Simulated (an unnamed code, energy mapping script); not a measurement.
# VCl2O monolayer: exchange couplings from total energies, part 2 of 2

How strongly do the moments of VCl2O monolayer couple under r²SCAN? The plan is to run several orders and fit a Heisenberg model.

r²SCAN; plane waves, collinear spin, no spin–orbit coupling.

So far. Step 5 (Order 4: compensated +−, cell B of 8 atoms): The run ends antiferromagnetic, 8.00 meV a magnetic atom above the parallel order of its cell. Step 6 (Run 5 (parallel; cell C, 8 atoms)): The run ends ferromagnetic. For each magnetic atom its energy differs from the parallel run of the first cell by 0.56 meV, an error that one common reference would have brought in.

## 7. Order 6: compensated +−, cell C of 8 atoms

This order reverses 2 of the 2 neighbours at 3.52 Å, 0 of the 2 neighbours at 3.64 Å and 4 of the 4 neighbours at 5.06 Å, counted for an average magnetic atom.

File input.yaml:

```yaml
crystal:
  lattice:
    - [3.64216, 0.0, 0.0]
    - [0.0, 7.035776, 0.0]
    - [0.0, 0.0, 18.329395]
  atoms:
    - { symbol: V, position: [0.5, 0.0, 0.5], spin: 2.0 }
    - { symbol: V, position: [0.5, 0.5, 0.5], spin: -2.0 }
    - { symbol: Cl, position: [0.5, 0.25, 0.409179] }
    - { symbol: Cl, position: [0.5, 0.75, 0.409179] }
    - { symbol: Cl, position: [0.5, 0.25, 0.590821] }
    - { symbol: Cl, position: [0.5, 0.75, 0.590821] }
    - { symbol: O, position: [0.0, 0.0, 0.5] }
    - { symbol: O, position: [0.0, 0.5, 0.5] }
magnetization:
  spin_polarized: true
kpoints:
  mp_grid: { grid: [7, 4, 1] }
hamiltonian:
  xc: r2scan
scf:
  occupations: { method: fermi_dirac, width: 0.05 }
output:
  eigenvalues: true
```

Run with:

```
$ dft run input.yaml --threads 4 --pin off --max-ram 8192MiB --backend cpu --events-out ev --progress --plain --runs-dir out
```

Numbers of over 12 decimals in the logs are rounded to 6 here.

The program printed:

```text
[...]
Crystal: 8 atoms, lattice volume = 469.698 Å³
Basis set: ecut = 500 eV, 11979 PW (Γ), exchange–correlation on 108×216×540 points (64 copies of the dense FFT grid, shifted against one another)
Bands: 43, of which v1, the nominal top of the filled ones, is band 33 counted from 1 (32 counted from 0)
Symmetry: 8 space group operations
[...]
k-points: 12 of 28
[...]
k-point 0 ↑: bands = [... 29 lower, -4.6163, -4.5506, -4.5087, -4.1274, -3.0916, -3.0135, -2.0137, -1.9646, ... 6 higher]
  k-point 1 ↑: bands = [... 29 lower, -4.8005, -4.6879, -4.6273, -3.8992, -2.9893, -2.9673, -2.0413, -2.0027, ... 6 higher]
  k-point 2 ↑: bands = [... 29 lower, -4.9030, -4.8445, -4.7030, -3.7714, -2.9210, -2.8880, -2.0709, -2.0472, ... 6 higher]
  k-point 11 ↓: bands = [... 29 lower, -5.2656, -5.1615, -5.1363, -3.8062, -0.9821, -0.9247, -0.8584, -0.8118, ... 6 higher]
[key lines of the parts left out:]
SCF converged after 16 iterations
Magnetization: 0.0000 μB (33.0000 up, 33.0000 down)
Free energy (F): -11315.082113 eV
Fermi energy:    -3.400825 eV
```

Wall time 29 s (4 threads of Arm Neoverse V1, shared host); peak memory 2 GiB.

The run ends antiferromagnetic, 1.55 meV a magnetic atom above the parallel order of its cell.

## 8. Parallel start in cell D (12 atoms)

The parallel order again, as the reference for this cell.

File input.yaml:

```yaml
crystal:
  lattice:
    - [10.92648, 0.0, 0.0]
    - [0.0, 3.517888, 0.0]
    - [0.0, 0.0, 18.329395]
  atoms:
    - { symbol: V, position: [0.166666667, 0.0, 0.5], spin: 2.0 }
    - { symbol: V, position: [0.5, 0.0, 0.5], spin: 2.0 }
    - { symbol: V, position: [0.833333333, 0.0, 0.5], spin: 2.0 }
    - { symbol: Cl, position: [0.166666667, 0.5, 0.409179] }
    - { symbol: Cl, position: [0.5, 0.5, 0.409179] }
    - { symbol: Cl, position: [0.833333333, 0.5, 0.409179] }
    - { symbol: Cl, position: [0.166666667, 0.5, 0.590821] }
    - { symbol: Cl, position: [0.5, 0.5, 0.590821] }
    - { symbol: Cl, position: [0.833333333, 0.5, 0.590821] }
    - { symbol: O, position: [0.0, 0.0, 0.5] }
    - { symbol: O, position: [0.333333333, 0.0, 0.5] }
    - { symbol: O, position: [0.666666667, 0.0, 0.5] }
magnetization:
  spin_polarized: true
kpoints:
  mp_grid: { grid: [3, 7, 1] }
hamiltonian:
  xc: r2scan
scf:
  occupations: { method: fermi_dirac, width: 0.05 }
output:
  eigenvalues: true
```

The program printed:

```text
[...]
Crystal: 12 atoms, lattice volume = 704.548 Å³
Basis set: ecut = 500 eV, 17925 PW (Γ), exchange–correlation on 320×108×540 points (64 copies of the dense FFT grid, shifted against one another)
Bands: 65, of which v1, the nominal top of the filled ones, is band 50 counted from 1 (49 counted from 0)
Symmetry: 24 space group operations
[...]
k-points: 8 of 21
[...]
k-point 0 ↑: bands = [... 46 lower, -4.5275, -4.4644, -4.3412, -4.2625, -4.2625, -3.2400, -2.5650, -1.3300, ... 11 higher]
  k-point 1 ↑: bands = [... 46 lower, -4.6903, -4.6571, -3.9568, -3.9568, -3.8969, -3.0917, -2.6745, -1.3268, ... 11 higher]
  k-point 2 ↑: bands = [... 46 lower, -4.9187, -4.6981, -3.7920, -3.7920, -3.7395, -2.9708, -2.8276, -1.3542, ... 11 higher]
  k-point 7 ↓: bands = [... 46 lower, -4.6774, -4.5345, -2.0190, -1.7076, -1.3107, -1.2417, -0.6812, -0.6010, ... 11 higher]
[key lines of the parts left out:]
SCF converged after 14 iterations
Magnetization: 3.0000 μB (51.0000 up, 48.0000 down)
Free energy (F): -16972.629822 eV
Fermi energy:    -3.482717 eV
```

Elapsed: 47 s, on 4 threads; peak memory 3.1 GiB.

The run ends ferromagnetic. For each magnetic atom its energy differs from the parallel run of the first cell by 0.15 meV, an error that one common reference would have brought in.

## 9. Run 8 (uncompensated ++−; cell D, 12 atoms)

This order reverses 0 of the 2 neighbours at 3.52 Å, 1.33 of the 2 neighbours at 3.64 Å and 2.67 of the 4 neighbours at 5.06 Å, counted for an average magnetic atom.

Edit input.yaml of step 8 so:

```diff
@@ -8,3 +8,3 @@
     - { symbol: V, position: [0.5, 0.0, 0.5], spin: 2.0 }
-    - { symbol: V, position: [0.833333333, 0.0, 0.5], spin: 2.0 }
+    - { symbol: V, position: [0.833333333, 0.0, 0.5], spin: -2.0 }
     - { symbol: Cl, position: [0.166666667, 0.5, 0.409179] }
```

The program printed:

```text
[...]
Crystal: 12 atoms, lattice volume = 704.548 Å³
Basis set: ecut = 500 eV, 17925 PW (Γ), exchange–correlation on 320×108×540 points (64 copies of the dense FFT grid, shifted against one another)
Bands: 65, of which v1, the nominal top of the filled ones, is band 50 counted from 1 (49 counted from 0)
Symmetry: 8 space group operations
[...]
k-points: 8 of 21
[...]
k-point 0 ↑: bands = [... 46 lower, -4.5970, -4.4885, -4.3176, -4.2657, -2.9740, -2.3863, -1.5055, -1.3341, ... 11 higher]
  k-point 1 ↑: bands = [... 46 lower, -4.7106, -4.6532, -3.9586, -3.9244, -2.8577, -2.4876, -1.3306, -1.3238, ... 11 higher]
  k-point 2 ↑: bands = [... 46 lower, -4.8808, -4.7675, -3.7935, -3.7631, -2.7607, -2.6348, -1.3654, -1.3151, ... 11 higher]
  k-point 7 ↓: bands = [... 46 lower, -4.6342, -4.4895, -3.8818, -2.4473, -2.1803, -1.5052, -1.4190, -0.6996, ... 11 higher]
[key lines of the parts left out:]
SCF converged after 14 iterations
Magnetization: 1.0002 μB (50.0001 up, 48.9999 down)
Free energy (F): -16972.611368 eV
Fermi energy:    -3.361568 eV
```

Wall time 50 s (4 threads); peak memory 3.1 GiB.

The run ends ferrimagnetic, 5.87 meV a magnetic atom above the parallel order of its cell.

## 10. Run 9 (parallel; cell E, 12 atoms)

The parallel order again, as the reference for this cell.

This run holds the same structure in another cell (a 10.926 → 5.064 Å, b 3.518 → 10.554 Å, γ 90.0 → 46.0°).

File input.yaml:

```yaml
crystal:
  lattice:
    - [3.64216, 3.517888, 0.0]
    - [0.0, 10.553664, 0.0]
    - [0.0, 0.0, 18.329395]
  atoms:
    - { symbol: V, position: [0.5, 0.833333333, 0.5], spin: 2.0 }
    - { symbol: V, position: [0.5, 0.166666667, 0.5], spin: 2.0 }
    - { symbol: V, position: [0.5, 0.5, 0.5], spin: 2.0 }
    - { symbol: Cl, position: [0.5, 0.0, 0.409179] }
    - { symbol: Cl, position: [0.5, 0.333333333, 0.409179] }
    - { symbol: Cl, position: [0.5, 0.666666667, 0.409179] }
    - { symbol: Cl, position: [0.5, 0.0, 0.590821] }
    - { symbol: Cl, position: [0.5, 0.333333333, 0.590821] }
    - { symbol: Cl, position: [0.5, 0.666666667, 0.590821] }
    - { symbol: O, position: [0.0, 0.0, 0.5] }
    - { symbol: O, position: [0.0, 0.333333333, 0.5] }
    - { symbol: O, position: [0.0, 0.666666667, 0.5] }
magnetization:
  spin_polarized: true
kpoints:
  mp_grid: { grid: [7, 4, 1] }
hamiltonian:
  xc: r2scan
scf:
  occupations: { method: fermi_dirac, width: 0.05 }
output:
  eigenvalues: true
```

The program printed:

```text
[...]
Crystal: 12 atoms, lattice volume = 704.548 Å³
Basis set: ecut = 500 eV, 17951 PW (Γ), exchange–correlation on 160×320×540 points (64 copies of the dense FFT grid, shifted against one another)
Bands: 65, of which v1, the nominal top of the filled ones, is band 50 counted from 1 (49 counted from 0)
Symmetry: 12 space group operations
[...]
k-points: 15 of 28
[...]
k-point 0 ↑: bands = [... 46 lower, -4.5277, -4.4646, -4.3415, -3.8043, -3.8043, -3.2402, -2.5648, -1.3672, ... 11 higher]
  k-point 1 ↑: bands = [... 46 lower, -4.6646, -4.6532, -4.0902, -3.8655, -3.7974, -2.9379, -2.5371, -1.8553, ... 11 higher]
  k-point 2 ↑: bands = [... 46 lower, -4.4301, -4.4301, -3.9007, -3.8898, -3.8898, -2.4037, -2.4037, -2.3094, ... 11 higher]
  k-point 14 ↓: bands = [... 46 lower, -4.6250, -4.5763, -1.7547, -1.5652, -1.5165, -1.4859, -1.2472, -0.8065, ... 11 higher]
[key lines of the parts left out:]
SCF converged after 14 iterations
Magnetization: 3.0000 μB (51.0000 up, 48.0000 down)
Free energy (F): -16972.630067 eV
Fermi energy:    -3.467108 eV
```

Wall time 79 s (4 threads); peak memory 4 GiB.

The run ends ferromagnetic. For each magnetic atom its energy differs from the parallel run of the first cell by -0.02 meV, an error that one common reference would have brought in.

## 11. Run 10 (uncompensated ++−; cell E, 12 atoms)

This order reverses 1.33 of the 2 neighbours at 3.52 Å, 1.33 of the 2 neighbours at 3.64 Å and 1.33 of the 4 neighbours at 5.06 Å, counted for an average magnetic atom.

Edit input.yaml of step 10 so:

```diff
@@ -8,3 +8,3 @@
     - { symbol: V, position: [0.5, 0.166666667, 0.5], spin: 2.0 }
-    - { symbol: V, position: [0.5, 0.5, 0.5], spin: 2.0 }
+    - { symbol: V, position: [0.5, 0.5, 0.5], spin: -2.0 }
     - { symbol: Cl, position: [0.5, 0.0, 0.409179] }
```

The program printed:

```text
[...]
Crystal: 12 atoms, lattice volume = 704.548 Å³
Basis set: ecut = 500 eV, 17951 PW (Γ), exchange–correlation on 160×320×540 points (64 copies of the dense FFT grid, shifted against one another)
Bands: 65, of which v1, the nominal top of the filled ones, is band 50 counted from 1 (49 counted from 0)
Symmetry: 4 space group operations
[...]
k-points: 15 of 28
[...]
k-point 0 ↑: bands = [... 46 lower, -4.5997, -4.4931, -4.1679, -3.8060, -3.0000, -2.3857, -1.3887, -1.3153, ... 11 higher]
  k-point 1 ↑: bands = [... 46 lower, -4.6876, -4.6678, -4.0224, -3.8277, -2.7552, -2.3744, -1.6716, -1.6020, ... 11 higher]
  k-point 2 ↑: bands = [... 46 lower, -4.5010, -4.4580, -3.8993, -3.8849, -2.4365, -2.3182, -2.0008, -1.8817, ... 11 higher]
  k-point 14 ↓: bands = [... 46 lower, -4.5863, -4.5325, -3.9082, -2.2590, -2.1878, -1.6171, -1.5794, -1.1325, ... 11 higher]
[key lines of the parts left out:]
SCF converged after 14 iterations
Magnetization: 1.0000 μB (50.0000 up, 49.0000 down)
Free energy (F): -16972.615667 eV
Fermi energy:    -3.367560 eV
```

It took 81 s on 4 threads; peak memory 4.1 GiB; 5.3 min of CPU time.

The run ends ferrimagnetic, 4.59 meV a magnetic atom above the parallel order of its cell.

## 12. From energies to couplings

Each energy difference is a sum of couplings weighted by the pairs that the order reverses. A few near shells are fitted to the differences by least squares. Energies are those extrapolated to zero occupation width, not the free energies F.

The orders that converged (zero: parallel moments in the same cell):

```
                      order  atoms  energy (meV a magnetic atom)  moments (μB)  moments kept as typed  opposed neighbours at 3.52, 3.64, 5.06 Å
         parallel in cell A      8                          0.00          0.84                    yes                                   0, 0, 0
   compensated +− in cell A      8                          7.26          0.79                    yes                                   2, 2, 0
         parallel in cell B      8                          0.00          0.84                    yes                                   0, 0, 0
   compensated +− in cell B      8                          8.00          0.81                    yes                                   0, 2, 4
         parallel in cell C      8                          0.00          0.84                    yes                                   0, 0, 0
   compensated +− in cell C      8                          1.55          0.82                    yes                                   2, 0, 4
         parallel in cell D     12                          0.00          0.84                    yes                                   0, 0, 0
uncompensated ++− in cell D     12                          5.87  0.80 to 0.82                    yes                             0, 1.33, 2.67
         parallel in cell E     12                          0.00          0.84                    yes                                   0, 0, 0
uncompensated ++− in cell E     12                          4.59  0.78 to 0.81                    yes                          1.33, 1.33, 1.33
```

The Heisenberg fit (each pair counts twice, positive J is ferromagnetic):

```csv
pair,distance (Å),neighbours,J (meV)
V–V,3.52,2,0.0703
V–V,3.64,2,1.74
V–V,5.06,4,0.159
V–V,7.04,2,-0.250
```

These orders cannot tell some unfitted shells from fitted ones: the value at 3.64 Å holds J(3.64) + 2 J(7.92) and the value at 7.04 Å holds J(7.04) − J(7.92); other unfitted shells add to the values wholly or in part.

Adding the shell at 7.28 Å gives 0.10, 1.7, 0.14, -0.44 and 0.20 meV, an exact solve that tests nothing.

Limits of this fit: open shells started apart.

## 13. Beside the first set of runs

The first set of orders, under PBE+U (3.2 eV), took 15 min of CPU time summed over its finished orders (seed run apart), these 30 min.

```csv
quantity,this set,first set
"J at 3.52 Å, meV",0.0703,0.325
"J at 3.64 Å, meV",1.74,1.46
"J at 5.06 Å, meV",0.159,0.120
"J at 7.04 Å, meV",-0.250,-0.0666
```

The coupling that led in the first set goes from 1.46 to 1.74 meV.

## 14. Summary of results

```yaml
lowest_order_tried: parallel
largest_fitted_value_a_combination_of_shells_v_v_at_3p64_a: 1.74 meV
```

In words: Of the orders tried, VCl2O monolayer prefers parallel moments under r²SCAN. The coupling at 3.64 Å is 1.2 times that of the first set, at 2.0 times the CPU time. The largest fitted value is 1.7 meV, at 3.64 Å. It is a combination of shells that these orders cannot split, so neither its size nor its sign can be laid on that pair alone. The orders also reverse pairs at 7.28, 7.92 and 8.09 Å, which are not fitted, so the fitted values hold their part too. With 5 differences for 4 couplings the fit misses by 0.38 meV at most, a small part of the spread. In the fitted orders moments change by up to 7.1 % against the parallel run of the same cell, so the mapping is rough. The fit is in doubt: open shells started apart. The couplings are then rough, the small ones most of all.

[Logs and program files are shortened in this print: banners, set-up blocks, solver, clock and traceback lines can be left out without a mark of their own.]

[Logs are printed without paths, hosts, clocks, repeated set-up lines and the standing remarks that a program may print on its own settings, such as how far it seeks lower states.]

[Hosts, paths, dates, database ids (printed as entryN), source tags and the programs' standing remarks are cut or masked in the printed files.]

[Where a cell is said to come from a database of computed structures, the database is the Materials Project.]
